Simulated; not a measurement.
# Cs2PbI2Cl2 (I4/mmm): G0W0 against the exchange fraction of its start

How do the start's gap and the G0W0 gap of Cs2PbI2Cl2 (I4/mmm) follow the exact-exchange fraction?

Method: G0W0 on a series of starts, plane waves, PAW.

## 1. The structure

It takes space group I4/mmm (No. 139, tetragonal). The conventional cell has a = 5.768 Å, b = 5.768 Å, c = 19.486 Å, α = 90.00°, β = 90.00°, γ = 90.00°. Cs has 4 Cl at 3.86 Å and 5 I at 3.94 to 4.13 Å nearest. Nearest to Pb lie 4 Cl at 2.88 Å and 2 I at 3.24 Å. I has 1 Pb at 3.24 Å and 5 Cs at 3.94 to 4.13 Å nearest. Nearest to Cl lie 2 Pb at 2.88 Å and 4 Cs at 3.86 Å. Farther neighbours and most contacts between anions are not listed.

The cell and positions are those that the Materials Project relaxed with its own functionals (PBE, PBE+U or r2SCAN), kept fixed. Spin-orbit coupling is left out unless a step names it.

## 2. Start PBE

G0W0 replaces the xc potential by the self-energy, built once from these orbitals. Only a window of levels is corrected, while the sums run over the empty bands that the input names. This step takes PAW set soft_1 files.

This step: G0W0 on PBE, plane waves, PAW; PAW set soft_1.

File input.yaml:

```yaml
crystal:
  lattice:
    - [-2.8838975, 2.8838975, 9.7428095]
    - [2.8838975, -2.8838975, 9.7428095]
    - [2.8838975, 2.8838975, -9.7428095]
  atoms:
    - { symbol: Cs, position: [0.368645, 0.368645, 0.0] }
    - { symbol: Cs, position: [0.631355, 0.631355, 0.0] }
    - { symbol: Pb, position: [0.0, 0.0, 0.0] }
    - { symbol: I, position: [0.166328, 0.166328, 0.0] }
    - { symbol: I, position: [0.833672, 0.833672, 0.0] }
    - { symbol: Cl, position: [0.5, 0.0, 0.5] }
    - { symbol: Cl, position: [0.0, 0.5, 0.5] }
kpoints:
  mp_grid: { grid: [4, 4, 4] }
hamiltonian:
  xc: pbe
  pseudopotentials: { kind: paw, paw: { folder: soft_1 } }
scf:
  occupations: { method: fixed }
gw:
  n_empty_bands: 1090
  ecut_chi: 130.0
  qp_bands: [v2, c2]
  qp_kpoints: band_edges
  screening: { model: contour_deformation }
```

On the command line:

```
$ dft run input.yaml --threads 2 --pin off --max-ram 92160MiB --backend cuda --events-out ev --progress --plain --runs-dir out --devices 1 --max-vram 13GiB
```

Numbers of over 12 decimals in the logs are rounded to 6 here.

Log:

```text
GPUs: using 1 of 1 available (devices: 1).
Engine: dft, x86_64-unknown-linux-gnu
Pseudopotentials: kind: paw
Pseudopotential: Cs, paw, valence charge 9, recommended cutoff 420 eV (normal), soft_1/Cs.paw
Pseudopotential: Pb, paw, valence charge 14, recommended cutoff 420 eV (normal), soft_1/Pb.paw
Pseudopotential: I, paw, valence charge 17, recommended cutoff 420 eV (normal), soft_1/I.paw
Pseudopotential: Cl, paw, valence charge 7, recommended cutoff 420 eV (normal), soft_1/Cl.paw
Functional definition: PBE
  parameter kappa = 0.804
  parameter beta = 0.066725
  exchange = pbe_x(kappa = kappa, mu = beta*pi^2/3)
  correlation = pbe_c(beta = beta)
device memory: the entry about to start is reckoned to put 3.7 GiB on a device that reports 46.2 GiB free (of which the cap on the GPU budget leaves the run 13.0 GiB)
GPU FFT provider: cuFFT
GPU libraries: cuBLAS 13.8.2, cuFFT 12.4.0, cuSOLVER 12.3.4
Crystal: 7 atoms, lattice volume = 324.119 Å³
Basis set: ecut = 420 eV, 6401 PW (Γ)
Bands: 48, of which v1, the nominal top of the filled ones, is band 40 counted from 1 (39 counted from 0)
Symmetry: 16 space group operations
Space group: I4/mmm (ITA 139), of the structure as read, at distance tolerance 6.9e-5 Å
k-points: 13 of 64
Non-local potential: Cs, projectors of the file, l = 0: 3, l = 1: 2, l = 2: 2, l = 3: 2
Non-local potential: Pb, projectors of the file, l = 0: 2, l = 1: 2, l = 2: 2, l = 3: 1
Non-local potential: I, projectors of the file, l = 0: 2, l = 1: 2, l = 2: 2, l = 3: 1
Non-local potential: Cl, projectors of the file, l = 0: 2, l = 1: 2, l = 2: 1
PAW form: soft (Blöchl's): semilocal exchange-correlation on the pseudo side does not see the compensation charge
PAW one-centre angular grid: Cs, 194 points (default); XC on 64 Gauss nodes
PAW one-centre angular grid: Pb, 590 points (default); XC on 64 Gauss nodes
PAW one-centre angular grid: I, 590 points (default); XC on 64 Gauss nodes
PAW one-centre angular grid: Cl, 110 points (default); XC on 64 Gauss nodes
Initial density: superposition of atomic densities (chi_scale 0.1, normalization cell, long waves kept (reshape's long-wave potential 0.20 eV rms))
Initial wavefunctions: pseudopotential atomic-orbital guess
GPU buffer pool allocated for 373248 grid points (all kernels)
GPU transforms: local potential and band sums: pruned to the plane-wave sphere, on 72×72×72
Functional: x = pbe(κ = 0.804, μ = 0.219515), c = pbe(β = 0.066725)
SCF iter   1: F=—  HF=-40449.153262 eV  |F-HF|=—  |Δ(HF+E_count)|=         —  Δρ=2.63e-2  dr2=8.65e0  ethr=3.10e-3  ⟨swp⟩=6.6  Hψ=2253  notcnv=0  defer=66
preconditioner: auto → Resta (q_TF=auto, 2.161 Å⁻¹)  ε∞=2.9  [insulator: Δε(μ)=1.119 eV  Ē_g=11.345 eV  n_scr=50 (ndim 8)  ℏωp=15.4 eV  f_vac=0.073  ε∞_Penn≈2.9]
SCF iter   2: F=—  HF=-40446.541688 eV  |F-HF|=—  |Δ(HF+E_count)|=    2.61e0  Δρ=1.10e-2  dr2=1.69e0  ethr=3.10e-3  ⟨swp⟩=4.6  Hψ=1171  notcnv=0  defer=62
SCF iter   3: F=—  HF=-40445.849473 eV  |F-HF|=—  |Δ(HF+E_count)|=   6.92e-1  Δρ=3.70e-3  dr2=1.40e-1  ethr=2.11e-3  ⟨swp⟩=4.4  Hψ=1097  notcnv=0  defer=69
SCF iter   4: F=—  HF=-40445.809092 eV  |F-HF|=—  |Δ(HF+E_count)|=   4.04e-2  Δρ=1.55e-3  dr2=1.06e-2  ethr=1.75e-4  ⟨swp⟩=4.2  Hψ=1097  notcnv=0  defer=76
SCF iter   5: F=—  HF=-40445.811647 eV  |F-HF|=—  |Δ(HF+E_count)|=   2.55e-3  Δρ=4.80e-4  dr2=1.33e-3  ethr=1.32e-5  ⟨swp⟩=3.8  Hψ=1175  notcnv=0  defer=78
SCF iter   6: F=—  HF=-40445.811802 eV  |F-HF|=—  |Δ(HF+E_count)|=   1.55e-4  Δρ=1.41e-4  dr2=9.71e-5  ethr=1.67e-6  ⟨swp⟩=2.5  Hψ=1140  notcnv=0  defer=78
SCF iter   7: F=—  HF=-40445.811945 eV  |F-HF|=—  |Δ(HF+E_count)|=   1.42e-4  Δρ=3.10e-5  dr2=7.05e-6  ethr=1.21e-7  ⟨swp⟩=2.0  Hψ=905  notcnv=0  defer=78
SCF iter   8: F=—  HF=-40445.811958 eV  |F-HF|=—  |Δ(HF+E_count)|=   1.33e-5  Δρ=1.05e-5  dr2=6.47e-7  ethr=8.81e-9  ⟨swp⟩=2.0  Hψ=887  notcnv=0  defer=78
SCF iter   9: F=-40445.811960 eV  HF=-40445.811960 eV  |F-HF|=3.03e-8  |Δ(HF+E_count)|=   2.12e-6  Δρ=2.89e-6  dr2=2.45e-8  ethr=1.25e-10  ⟨swp⟩=20.2  Hψ=3829  notcnv=0
SCF 1 converged in 9 iterations: F = -40445.811960 eV  dr2 = 2.45e-8
[...]
device memory: the entry about to start is reckoned to put 4.3 GiB (of the 4.4 GiB reckoned in all, the device holds 0.1 GiB already) on a device that reports 46.1 GiB free (of which the cap on the GPU budget leaves the run 12.9 GiB)
NSCF: frozen V_eff on 13 k-points
[...]
device memory: the entry about to start is reckoned to put 7.7 GiB on a device that reports 46.2 GiB free (of which the cap on the GPU budget leaves the run 13.0 GiB)
NSCF: frozen V_eff on 13 k-points
G₀W₀ screening: q 1/13
[... further progress lines ...]
device memory: the entry about to start is reckoned to put 1.4 GiB on a device that reports 49.8 GiB free (of which the cap on the GPU budget leaves the run 13.0 GiB)
NSCF: frozen V_eff on 1 k-points
device memory: the entry about to start is reckoned to put 1.4 GiB on a device that reports 48.9 GiB free (of which the cap on the GPU budget leaves the run 13.0 GiB)
NSCF: frozen V_eff on 1 k-points
SCF converged after 9 iterations
Free energy (F): -40445.811960 eV
Harris-Foulkes:  -40445.811960 eV  (|F-HF|=3.03e-8)
Internal energy: -40445.811960 eV  (E = F + TS)
E sigma→0 (E₀):  -40445.811960 eV
Fermi energy:    2.854174 eV
--- Per-component energies (eV) ---
  E_band       = -1114.722337
  E_kinetic    = 1201.499939
  E_local      = -7939.378896  (includes V_loc(G=0)·N_el)
  E_nonlocal   = 644.627928
  E_hartree    = 3395.762724
  E_xc         = -997.356998
  E_vxc        = -869.861116  (∫ρ·V_xc dr)
  E_paw        = -31397.255826  (= ΣΔE_a)
  E_vpaw       = -943.134746  (= ΣTr[D̂ρ^β])
  E_aug_tail   = -0.004810  (compensation charges beyond the density's cutoff)
  E_ewald      = -5353.706020
  E_smearing   = -0.000000  (= −TS)
  E_closure    = -0.000000  (closes the sum)
  Σ components = -40445.811960   (vs F -40445.811960, Δ=0.00e0)
--- Band table (eV; the first three rows and the last of 13) ---
  k-point 0: bands = [... 36 lower, 2.1634, 2.1895, 2.3731, 2.3731, 6.8386, 7.1129, 7.8394, 7.9635, ... 4 higher]
  k-point 1: bands = [... 36 lower, 2.1058, 2.1359, 2.2987, 2.4417, 6.7491, 6.9977, 7.0182, 7.8449, ... 4 higher]
  k-point 2: bands = [... 36 lower, 2.0495, 2.2012, 2.3478, 2.8542, 5.3705, 5.4700, 6.3578, 8.4959, ... 4 higher]
  k-point 12: bands = [... 36 lower, 2.1961, 2.3358, 2.3358, 2.4701, 6.6481, 7.4735, 7.5612, 7.6404, ... 4 higher]
--- G₀W₀: contour deformation, 6 samples at zero and on the imaginary axis and 2 off it, 64 q-points, 1090 empty bands' worth ---
  eigenvalues of the whole cell's RPA ε∞ on this k-mesh (on a slab, of 1 + 4πα/V) = 3.3543, 3.3543, 3.3575; static W/v taken at q = 0 is 0.298101
  gw.qp_kpoints: band_edges: 13 of 13 stored k-points solved, in 1 pass; an edge of the gap read off the rows below is read off those points alone
    ik  band        ε_KS         Σx   Σc(E_QP)       V_xc       Z   E_QP_lin       E_QP  E_QP is
     0    39      2.3731   -17.0045     1.8423   -13.7821  0.7650     0.9416     0.9930  root
     0    40      2.3731   -17.0045     1.8423   -13.7821  0.7650     0.9416     0.9930  root
     0    41      6.8386    -3.8869    -3.1279    -7.3260  0.8339     7.1511     7.1498  root
     0    42      7.1129    -8.7090    -3.4021   -12.6928  0.7927     7.7004     7.6945  root
     1    39      2.2987   -16.8746     1.8543   -13.6349  0.7646     0.8617     0.9134  root
     1    40      2.4417   -16.8883     1.3787   -14.2809  0.7732     1.1795     1.2129  root
     1    41      6.7491    -8.6511    -3.2990   -12.4974  0.7971     7.3010     7.2964  root
     1    42      6.9977    -8.4299    -3.5564   -12.5407  0.7889     7.5580     7.5521  root
     2    39      2.3478   -17.0964     1.8750   -13.8355  0.7651     0.9115     0.9620  root
     2    40      2.8542   -18.2506     1.0427   -16.1532  0.7791     1.7807     1.7996  root
     2    41      5.3705    -7.6310    -3.2729   -11.3786  0.8075     5.8483     5.8452  root
     2    42      5.4700    -8.0079    -3.3046   -11.8014  0.8048     5.9623     5.9590  root
     3    39      2.2811   -16.8031     1.8661   -13.5506  0.7638     0.8424     0.8947  root
     3    40      2.3828   -16.8010     1.4670   -14.0762  0.7715     1.0883     1.1250  root
[...]
11    42      6.8918    -8.4649    -3.5326   -12.5663  0.7881     7.4667     7.4605  root
    12    39      2.3358   -16.8858     1.8411   -13.6524  0.7651     0.8916     0.9435  root
    12    40      2.4701   -16.8726     1.3644   -14.2843  0.7733     1.2134     1.2462  root
    12    41      6.6481    -7.4766    -3.1935   -11.1248  0.8073     7.1059     7.1029  root
    12    42      7.4735    -3.1247    -3.0378    -6.5408  0.8328     7.8538     7.8517  root
```

It took 2.9 min on 1 × NVIDIA H100 80GB HBM3 (shared by 6 runs) with 2 threads of AMD EPYC 7R13 (Zen 3), shared host; peak memory 5.5 GiB; 4.8 min of CPU time.

Reading the cycles: dr2 is the Hartree energy of the density residual (eV), the measure of convergence; HF is the Harris–Foulkes estimate of the energy, which meets the free energy F at convergence.

This step gave:

```
bands summed                                 : 1130
RPA ε∞ on this mesh (eigenvalues)            : 3.354, 3.354, 3.358
plane waves in the screening matrix          : 1087
q-points in the mesh                         : 64
G0W0 gap on the mesh                         : 4.046 eV
k of the valence top                         : 0, 0, -0.5
k of the conduction bottom                   : 0, 0, -0.5
starting gap on the mesh                     : 2.516 eV
Z at the valence top                         : 0.7791
Z at the conduction bottom                   : 0.8075
least direct G0W0 gap on the computed points : 4.046 eV
```

The gap on the mesh goes from 2.52 eV to 4.05 eV, a correction of +1.53 eV. Between the two edge states, bare exchange in place of the xc potential would open the gap by 5.85 eV, and correlation takes back 4.32 eV.

## 3. Start PBE with 15 % exact exchange

The share of exact exchange in the start is moved, to follow start and result together. These starts are built on PBE, whatever the semilocal base run was.

This step: G0W0 on PBE with a share 0.15 of exact exchange, plane waves, PAW; PAW set soft_1.

Edit input.yaml of step 2 so:

```diff
@@ -16,3 +16,3 @@
 hamiltonian:
-  xc: pbe
+  xc: { exchange: pbe, correlation: pbe, exx: { coeff: 0.15 } }
   pseudopotentials: { kind: paw, paw: { folder: soft_1 } }
```

Log:

```text
GPUs: using 1 of 1 available (devices: 1).
[...]
davidson cushion auto → on  (no smearing: the cushion is to keep the highest requested band from converging to the state above it; pin scf.eigensolver.cushion to override)
[...]
GPU FFT provider: cuFFT
GPU libraries: cuBLAS 13.8.2, cuFFT 12.4.0, cuSOLVER 12.3.4
Crystal: 7 atoms, lattice volume = 324.119 Å³
Basis set: ecut = 420 eV, 6401 PW (Γ)
Bands: 48, of which v1, the nominal top of the filled ones, is band 40 counted from 1 (39 counted from 0)
Symmetry: 16 space group operations
[...]
k-points: 13 of 64
[...]
GPU buffer pool allocated for 373248 grid points (all kernels)
[...]
SCF iter   1: F=—  HF=-40448.996693 eV  |F-HF|=—  |Δ(HF+E_count)|=         —  Δρ=2.56e-2  dr2=8.36e0  ethr=1.00e-1  ⟨swp⟩=8.5  Hψ=2005  notcnv=0
[...]
0    39      1.7220   -17.0068     1.5355   -14.4394  0.7968     0.6725     0.6901  root
     0    40      1.7220   -17.0068     1.5355   -14.4394  0.7968     0.6725     0.6901  root
     0    41      7.2025    -3.7962    -2.9605    -6.8935  0.8555     7.3395     7.3393  root
     0    42      7.4916    -8.4957    -3.2171   -12.1104  0.8205     7.8910     7.8892  root
     1    39      1.6445   -16.8879     1.5458   -14.3060  0.7966     0.5907     0.6085  root
     1    40      1.8683   -16.9418     1.1156   -14.9225  0.8042     0.9533     0.9645  root
     1    41      7.1098    -8.4495    -3.1383   -11.9602  0.8239     7.4836     7.4822  root
     1    42      7.3906    -8.1415    -3.3585   -11.8596  0.8177     7.7517     7.7501  root
[...]
12    39      1.6826   -16.8930     1.5333   -14.3172  0.7970     0.6220     0.6402  root
    12    40      1.8960   -16.9225     1.1256   -14.8919  0.8038     0.9797     0.9910  root
    12    41      7.0036    -7.2448    -3.0417   -10.5683  0.8330     7.2862     7.2854  root
    12    42      7.8330    -3.0126    -2.8455    -6.0504  0.8550     8.0257     8.0253  root
[key lines of the parts left out:]
Free energy (F): -40456.587531 eV
Fermi energy:    2.345582 eV
```

The job ended after 8.8 min (1 × NVIDIA H100 80GB HBM3 (shared by 6 runs) with 2 threads; peak memory 6.8 GiB).

This step gave:

```yaml
bands_summed: 1130
rpa_eps_infinity_on_this_mesh_eigenvalues: 2.879, 2.879, 2.975
plane_waves_in_the_screening_matrix: 1087
q_points_in_the_mesh: 64
g0w0_gap_on_the_mesh: 4.427 eV
k_of_the_valence_top: 0, 0, -0.5
k_of_the_conduction_bottom: 0, 0, -0.5
starting_gap_on_the_mesh: 3.349 eV
z_at_the_valence_top: 0.8084
z_at_the_conduction_bottom: 0.8320
least_direct_g0w0_gap_on_the_computed_points: 4.427 eV
```

Against the run with 4×4×4 mesh, 1090 empty bands, screening to 130 eV, PAW set soft_1 files on PBE, the gap moves by +0.38 eV, while the start moved by +0.83 eV.

## 4. Start PBE with 30 % exact exchange

This step: G0W0 on PBE with a share 0.3 of exact exchange, plane waves, PAW; PAW set soft_1.

Edit input.yaml of step 3 so:

```diff
@@ -16,3 +16,3 @@
 hamiltonian:
-  xc: { exchange: pbe, correlation: pbe, exx: { coeff: 0.15 } }
+  xc: { exchange: pbe, correlation: pbe, exx: { coeff: 0.3 } }
   pseudopotentials: { kind: paw, paw: { folder: soft_1 } }
```

Log:

```text
GPUs: using 1 of 1 available (devices: 1).
[...]
GPU FFT provider: cuFFT
GPU libraries: cuBLAS 13.8.2, cuFFT 12.4.0, cuSOLVER 12.3.4
Crystal: 7 atoms, lattice volume = 324.119 Å³
Basis set: ecut = 420 eV, 6401 PW (Γ)
Bands: 48, of which v1, the nominal top of the filled ones, is band 40 counted from 1 (39 counted from 0)
Symmetry: 16 space group operations
[...]
k-points: 13 of 64
[...]
2    41      6.0373    -7.2854    -2.9880   -10.3999  0.8516     6.1640     6.1638  root
     2    42      6.1452    -7.6344    -3.0236   -10.7963  0.8496     6.2836     6.2834  root
[...]
11    39      1.0227   -17.0094     1.3121   -15.0920  0.8222     0.4133     0.4174  root
    11    40      1.3528   -16.9529     0.8713   -15.5725  0.8295     0.8413     0.8437  root
    11    41      7.2018    -7.4573    -2.9203   -10.4977  0.8509     7.3220     7.3219  root
    11    42      7.6808    -7.9116    -3.1614   -11.2238  0.8396     7.8318     7.8316  root
[key lines of the parts left out:]
Free energy (F): -40467.463932 eV
Fermi energy:    1.825255 eV
```

Run time: 8.1 min. Hardware: 1 × NVIDIA H100 80GB HBM3 (shared by 6 runs) with 2 threads; peak memory 6.8 GiB.

This step gave:

| Quantity | Value |
| --- | --- |
| bands summed | 1130 |
| RPA ε∞ on this mesh (eigenvalues) | 2.566, 2.566, 2.693 |
| plane waves in the screening matrix | 1087 |
| G0W0 gap on the mesh | 4.749 eV |
| k of the valence top | 0, 0, -0.5 |
| k of the conduction bottom | 0, 0, -0.5 |
| starting gap on the mesh | 4.212 eV |
| least direct G0W0 gap on the computed points | 4.749 eV |

Against the run with 4×4×4 mesh, 1090 empty bands, screening to 130 eV, PAW set soft_1 files on PBE with 15 % exact exchange, the gap moves by +0.32 eV, while the start moved by +0.86 eV.

[end of part 1 of 2]

[Paths, hosts, dates, memory and timing lines, banners, echoed tables and standing remarks are left out of the program output.]

[Logs are printed without paths, hosts, clocks, repeated set-up lines and the standing remarks that a program may print on its own settings, such as how far it seeks lower states.]

[Runs of the session that timed out or met a known fault of the program may be left out.]

[Cells called generated may have been cut or substituted from an entry of the Crystallography Open Database or the Materials Project.]

[Hosts, paths, dates, database ids (printed as entryN), source tags and the programs' standing remarks are cut or masked in the printed files.]
